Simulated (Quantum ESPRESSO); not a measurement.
# Moments of NdAlO3 from a parallel start

Wanted: the size of the moments of NdAlO3 in the parallel state.

Method: PBE with U = 6 eV on Nd f (atomic projectors); plane waves with SSSP 1.3 efficiency PBE potentials, no spin-orbit coupling, in Quantum ESPRESSO 7.5.

**1. Set-up**

Symmetry: Pm-3m, No. 221, cubic system. Conventional cell: a = 3.735 Å, b = 3.735 Å, c = 3.735 Å, α = 90.00°, β = 90.00°, γ = 90.00°. Nearest to Nd lie 12 O at 2.64 Å. Nearest to Al lie 6 O at 1.87 Å. O has 2 Al at 1.87 Å and 4 Nd at 2.64 Å nearest. Farther neighbours and most contacts between anions are not listed.

The cell comes from Materials Project 2023-11-01, a database of computed structures, and need not be the stable phase.

**2. Start 1: ferro +**

The signs are those of the starting moments on the seeded atoms, the atoms that are given a moment.

Input file pw.in:

```
&CONTROL
  calculation = 'scf'
  prefix = 'pwscf'
  outdir = './tmp'
  pseudo_dir = './pseudo'
  disk_io = 'nowf'
/
&SYSTEM
  ibrav = 0
  celldm(1) = 8
  nat = 5
  ntyp = 3
  ecutwfc = 55
  ecutrho = 440
  nbnd = 28
  occupations = 'smearing'
  smearing = 'fd'
  degauss = 0.00999582
  nspin = 2
  starting_magnetization(1) = 0.2143
  starting_magnetization(2) = 0
  starting_magnetization(3) = 0
/
&ELECTRONS
  conv_thr = 1d-08
  electron_maxstep = 150
  mixing_beta = 0.3
/
ATOMIC_SPECIES
Nd    144.2420 Nd.paw.z_14.atompaw.wentzcovitch.v1.2.upf
Al     26.9815 Al.pbe-n-kjpaw_psl.1.0.0.UPF
O      15.9990 O.pbe-n-kjpaw_psl.0.1.UPF
CELL_PARAMETERS alat
   0.8823387972495    0.0000000000000    0.0000000000000
   0.0000000000000    0.8823387972495    0.0000000000000
   0.0000000000000    0.0000000000000    0.8823387972495
ATOMIC_POSITIONS crystal
Nd      0.5000000000    0.5000000000    0.5000000000
Al      0.0000000000    0.0000000000    0.0000000000
O       0.5000000000    0.0000000000    0.0000000000
O       0.0000000000    0.0000000000    0.5000000000
O       0.0000000000    0.5000000000    0.0000000000
K_POINTS automatic
6 6 6 0 0 0
HUBBARD {atomic}
U Nd-4f 6.0000
```

On the command line:

```sh
> OMP_NUM_THREADS=1 mpirun -n 2 pw.x -nk 2 -in pw.in > pw.out
```

The log of the run:

```text
Program PWSCF v.7.5 starts

     file Nd.paw.z_14.atompaw.wentzcovitch.v1.2.upf: wavefunction(s)  6S 0P 5D 0D 0F renormalized
     file Al.pbe-n-kjpaw_psl.1.0.0.UPF: wavefunction(s)  3S 3P renormalized
     file O.pbe-n-kjpaw_psl.0.1.UPF: wavefunction(s)  2P renormalized
     Message from routine setup:
     using ibrav=0 with symmetry is DISCOURAGED, use correct ibrav instead

     K-points division:     npool     =       2
     Subspace diagonalization in iterative solution of the eigenvalue problem:

     G-vector sticks info
     --------------------
     sticks:   dense  smooth     PW     G-vecs:    dense   smooth      PW
     Sum        1749     877    261                54891    19381    3239

     Using Slab Decomposition

     bravais-lattice index     =            0
     lattice parameter (alat)  =       8.0000  a.u.
     unit-cell volume          =     351.7030 (a.u.)^3
     number of atoms/cell      =            5
     number of atomic types    =            3
     number of electrons       =        35.00
     number of Kohn-Sham states=           28
     kinetic-energy cutoff     =      55.0000  Ry
     charge density cutoff     =     440.0000  Ry
     scf convergence threshold =      1.0E-08
     mixing beta               =       0.3000
     number of iterations used =            8  plain     mixing
     Exchange-correlation= SLA  PW   PBX  PBC
                           (   1   4   3   4   0   0   0)
     Hubbard projectors: atomic
     Hubbard parameters of DFT+U (Dudarev formulation) in eV:
     U(Nd-4f) =  6.0000

     Internal variables: lda_plus_u =T, lda_plus_u_kind = 0

     Internal variables: orbital_resolved =F, hub_pot_fix =F, apply_U = F

     celldm(1)=   8.000000  celldm(2)=   0.000000  celldm(3)=   0.000000
     celldm(4)=   0.000000  celldm(5)=   0.000000  celldm(6)=   0.000000

     crystal axes: (cart. coord. in units of alat)
               a(1) = (   0.882339   0.000000   0.000000 )
               a(2) = (   0.000000   0.882339   0.000000 )
               a(3) = (   0.000000   0.000000   0.882339 )

     reciprocal axes: (cart. coord. in units 2 pi/alat)
               b(1) = (  1.133352  0.000000  0.000000 )
               b(2) = (  0.000000  1.133352  0.000000 )
               b(3) = (  0.000000  0.000000  1.133352 )

     PseudoPot. # 1 for Nd read from file:
     Nd.paw.z_14.atompaw.wentzcovitch.v1.2.upf
     Pseudo is Projector augmented-wave + core cor, Zval = 14.0
     Generated using ATOMPAW code
     Shape of augmentation charge: BESSEL
     Using radial grid of 1105 points,  8 beta functions with:
                l(1) =   0
                l(2) =   0
                l(3) =   1
                l(4) =   1
                l(5) =   2
                l(6) =   2
                l(7) =   3
                l(8) =   3
     Q(r) pseudized with 0 coefficients

     PseudoPot. # 2 for Al read from file:
     Al.pbe-n-kjpaw_psl.1.0.0.UPF
     Pseudo is Projector augmented-wave + core cor, Zval =  3.0
     Generated using "atomic" code by A. Dal Corso  v.5.1
     Shape of augmentation charge: PSQ
     Using radial grid of 1135 points,  6 beta functions with:
                l(1) =   0
                l(2) =   0
                l(3) =   1
                l(4) =   1
                l(5) =   2
                l(6) =   2
     Q(r) pseudized with 0 coefficients

     PseudoPot. # 3 for O  read from file:
     O.pbe-n-kjpaw_psl.0.1.UPF
     Pseudo is Projector augmented-wave + core cor, Zval =  6.0
     Generated using "atomic" code by A. Dal Corso  v.5.0.99 svn rev. 10869
     Shape of augmentation charge: BESSEL
     Using radial grid of 1095 points,  4 beta functions with:
                l(1) =   0
                l(2) =   0
                l(3) =   1
                l(4) =   1
     Q(r) pseudized with 0 coefficients

     atomic species   valence    mass     pseudopotential
     Nd               14.00   144.24200     Nd( 1.00)
     Al                3.00    26.98150     Al( 1.00)
     O                 6.00    15.99900     O ( 1.00)

     Starting magnetic structure
     atomic species   magnetization
     Nd              0.214
     Al              0.000
     O               0.000

     48 Sym. Ops., with inversion, found

   Cartesian axes

     site n.     atom                  positions (alat units)
         1        Nd     tau(   1) = (   0.4411694   0.4411694   0.4411694  )
         2        Al     tau(   2) = (   0.0000000   0.0000000   0.0000000  )
         3        O      tau(   3) = (   0.4411694   0.0000000   0.0000000  )
         4        O      tau(   4) = (   0.0000000   0.0000000   0.4411694  )
         5        O      tau(   5) = (   0.0000000   0.4411694   0.0000000  )

     number of k points=    20  Fermi-Dirac smearing, width (Ry)=  0.0100
                       cart. coord. in units 2pi/alat
        k(    1) = (   0.0000000   0.0000000   0.0000000), wk =   0.0046296
        k(    2) = (   0.0000000   0.0000000   0.1888919), wk =   0.0277778
        k(    3) = (   0.0000000   0.0000000   0.3777838), wk =   0.0277778
        k(    4) = (   0.0000000   0.0000000  -0.5666758), wk =   0.0138889
        k(    5) = (   0.0000000   0.1888919   0.1888919), wk =   0.0555556
        [... 15 further k-points ...]

     Dense  grid:    54891 G-vectors     FFT dimensions: (  48,  48,  48)

     Smooth grid:    19381 G-vectors     FFT dimensions: (  36,  36,  36)

     Generating pointlists ...
     new r_m :   0.2574 (alat units)  2.0589 (a.u.) for type    1
     new r_m :   0.1820 (alat units)  1.4559 (a.u.) for type    2
     new r_m :   0.1820 (alat units)  1.4559 (a.u.) for type    3

     Initial potential from superposition of free atoms

     starting charge      34.9915, renormalised to      35.0000

     STARTING HUBBARD OCCUPATIONS:

     =================== HUBBARD OCCUPATIONS ===================
     ------------------------ ATOM    1 ------------------------
     Tr[ns(  1)] (up, down, total) =   3.00000  0.00000  3.00000
     Atomic magnetic moment for atom   1 =   3.00000
     [... lines left out ...]
     Number of occupied Hubbard levels =    3.0000

     Atomic wfc used for Hubbard projectors are NOT orthogonalized

     Starting wfcs are   48 randomized atomic wfcs
     Checking if some PAW data can be deallocated...

     Self-consistent Calculation

     iteration #  1     ecut=    55.00 Ry     beta= 0.30
     Davidson diagonalization with overlap
     ethr =  1.00E-02,  avg # of iterations =  2.0

     =================== HUBBARD OCCUPATIONS ===================
     ------------------------ ATOM    1 ------------------------
     Tr[ns(  1)] (up, down, total) =   3.03760  0.04915  3.08675
     Atomic magnetic moment for atom   1 =   2.98845
     [... lines left out ...]
     Number of occupied Hubbard levels =    3.0867

     total energy              =    -701.94948370 Ry
     estimated scf accuracy    <       1.28953202 Ry

     total magnetization       =     3.00 Bohr mag/cell
     absolute magnetization    =     3.15 Bohr mag/cell

     iteration #  2     ecut=    55.00 Ry     beta= 0.30
     Davidson diagonalization with overlap
     ethr =  3.68E-03,  avg # of iterations =  2.0

     total energy              =    -702.31445166 Ry
     estimated scf accuracy    <       0.19570450 Ry

     total magnetization       =     3.00 Bohr mag/cell
     absolute magnetization    =     3.40 Bohr mag/cell

     iteration #  3     ecut=    55.00 Ry     beta= 0.30
     Davidson diagonalization with overlap
     ethr =  5.59E-04,  avg # of iterations =  1.7

     total energy              =    -702.40801796 Ry
     estimated scf accuracy    <       0.14811480 Ry

     total magnetization       =     3.06 Bohr mag/cell
     absolute magnetization    =     3.37 Bohr mag/cell

     [... further iterations left out ...]

     iteration # 11     ecut=    55.00 Ry     beta= 0.30
     Davidson diagonalization with overlap
     ethr =  1.41E-07,  avg # of iterations =  1.0

     total energy              =    -702.52785524 Ry
     estimated scf accuracy    <       0.00002312 Ry

     total magnetization       =     3.00 Bohr mag/cell
     absolute magnetization    =     3.11 Bohr mag/cell

     iteration # 12     ecut=    55.00 Ry     beta= 0.30
     Davidson diagonalization with overlap
     ethr =  6.61E-08,  avg # of iterations =  1.2

     total energy              =    -702.52785663 Ry
     estimated scf accuracy    <       0.00000037 Ry

     total magnetization       =     3.00 Bohr mag/cell
     absolute magnetization    =     3.11 Bohr mag/cell

     iteration # 13     ecut=    55.00 Ry     beta= 0.30
     Davidson diagonalization with overlap
     ethr =  1.05E-09,  avg # of iterations =  3.8

     total energy              =    -702.52785681 Ry
     estimated scf accuracy    <       0.00000007 Ry

     total magnetization       =     3.00 Bohr mag/cell
     absolute magnetization    =     3.11 Bohr mag/cell

     iteration # 14     ecut=    55.00 Ry     beta= 0.30
     Davidson diagonalization with overlap
     ethr =  1.95E-10,  avg # of iterations =  2.5

     Magnetic moment per site  (integrated on atomic sphere of radius R)
     atom   1 (R=0.257)  charge= 10.3918  magn=  2.9463
     atom   2 (R=0.182)  charge=  0.4409  magn=  0.0001
     atom   3 (R=0.182)  charge=  5.2697  magn= -0.0166
     atom   4 (R=0.182)  charge=  5.2697  magn= -0.0166
     atom   5 (R=0.182)  charge=  5.2697  magn= -0.0166

     End of self-consistent calculation

     =================== HUBBARD OCCUPATIONS ===================
     ------------------------ ATOM    1 ------------------------
     Tr[ns(  1)] (up, down, total) =   3.09162  0.08914  3.18076
     Atomic magnetic moment for atom   1 =   3.00248
     [... lines left out ...]
     Number of occupied Hubbard levels =    3.1808

     [... lines left out ...]
     the Fermi energy is    13.5736 ev

!    total energy              =    -702.52785682 Ry
     total all-electron energy =     -1475.211316 Ry
     estimated scf accuracy    <          5.9E-09 Ry
     smearing contrib. (-TS)   =      -0.00000553 Ry
     internal energy E=F+TS    =    -702.52785129 Ry

     The total energy is F=E-TS. E is the sum of the following terms:
     one-electron contribution =     -11.03486841 Ry
     hartree contribution      =      37.29842534 Ry
     xc contribution           =     -39.70580705 Ry
     ewald contribution        =    -196.24164331 Ry
     Hubbard energy            =       0.03907996 Ry
     one-center paw contrib.   =    -492.88303783 Ry

     total magnetization       =     3.00 Bohr mag/cell
     absolute magnetization    =     3.10 Bohr mag/cell

     convergence has been achieved in  14 iterations

=------------------------------------------------------------------------------=
   JOB DONE.
=------------------------------------------------------------------------------=
```

Elapsed: 33 s, on 2 MPI ranks of AMD EPYC 9R45, shared host; peak memory 0.4 GiB; 65 s of CPU time.

Spin moment in the atom's sphere by atom:

```csv
atom,spin moment in the atom's sphere (μB)
Nd1,2.95
Al2,0.00
O3,-0.02
O4,-0.02
O5,-0.02
```

This step gave:

* smearing term TS: 7.52e-5 eV
* magnetization: 3 μB
* absolute magnetization: 3.105 μB
* final state: ferromagnetic

Spin density in the ac plane at fractional y = 0.000, with atoms of Al and O within 0.2 Å of it.

Ten even steps from '0' (-2.56 × 1e-2 e/Å³) to '9' (0.57 × 1e-2 e/Å³), each cell a mean:
```
88888720578888
88887742578888
88888776778888
88888888888888
87788889888777
64678999988755
10478999998620
42578999988742
76788899988777
88888888888878
88888877788888
88888754678888
88888620478888
88888741688888
```
Columns run along a (3.7 Å), rows up along c (3.7 Å). Atoms in or near the plane, at fractional coordinates: Al at (0.00, 0.00), O at (0.50, 0.00), O at (0.00, 0.50).

Valence density in the ac plane at fractional y = 0.000, with atoms of Al and O within 0.2 Å of it. It is the smooth field of the valence electrons, not physical close to the nuclei.

Values in e/Å³, 14 rows by 14 columns, each cell a mean:
```
0.3 0.1 0.2 0.4 1.1 2.9 5.5 6.1 4.6 2.0 0.7 0.3 0.1 0.2
0.1 0.1 0.2 0.3 0.7 1.5 2.8 3.3 2.3 1.1 0.5 0.2 0.1 0.1
0.3 0.3 0.2 0.2 0.3 0.6 0.9 1.1 0.8 0.5 0.3 0.2 0.2 0.3
0.8 0.6 0.4 0.2 0.2 0.2 0.3 0.3 0.3 0.2 0.2 0.3 0.5 0.7
2.4 1.6 0.8 0.3 0.2 0.1 0.1 0.1 0.1 0.1 0.2 0.5 1.1 2.0
5.3 3.7 1.5 0.5 0.2 0.1 0.1 0.1 0.1 0.1 0.3 0.8 2.3 4.6
6.3 5.2 2.2 0.6 0.2 0.1 0.1 0.1 0.1 0.1 0.3 1.1 3.3 6.1
6.1 4.5 1.8 0.6 0.2 0.1 0.1 0.1 0.1 0.1 0.3 0.9 2.8 5.5
3.5 2.3 1.0 0.4 0.2 0.1 0.1 0.1 0.1 0.1 0.2 0.6 1.5 2.9
1.3 0.9 0.5 0.3 0.2 0.2 0.2 0.2 0.2 0.2 0.2 0.3 0.7 1.1
0.5 0.4 0.3 0.2 0.3 0.4 0.6 0.6 0.5 0.3 0.2 0.2 0.3 0.4
0.2 0.2 0.2 0.3 0.5 1.0 1.8 2.2 1.5 0.8 0.4 0.2 0.2 0.2
0.2 0.1 0.2 0.4 0.9 2.3 4.5 5.2 3.7 1.6 0.6 0.3 0.1 0.1
0.5 0.2 0.2 0.5 1.3 3.5 6.1 6.3 5.3 2.4 0.8 0.3 0.1 0.3
```
Columns run along a (3.7 Å), rows up along c (3.7 Å). Atoms in or near the plane, at fractional coordinates: Al at (0.00, 0.00), O at (0.50, 0.00), O at (0.00, 0.50).

[end of part 1 of 2]

[Logs and program files are shortened in this print: banners, set-up blocks, solver, clock and traceback lines can be left out without a mark of their own.]

[Logs are printed without paths, hosts, clocks, repeated set-up lines and the standing remarks that a program may print on its own settings, such as how far it seeks lower states.]

[Hosts, paths, dates, database ids (printed as entryN), source tags and the programs' standing remarks are cut or masked in the printed files.]

[Where a cell is said to come from a database of computed structures, the database is the Materials Project.]
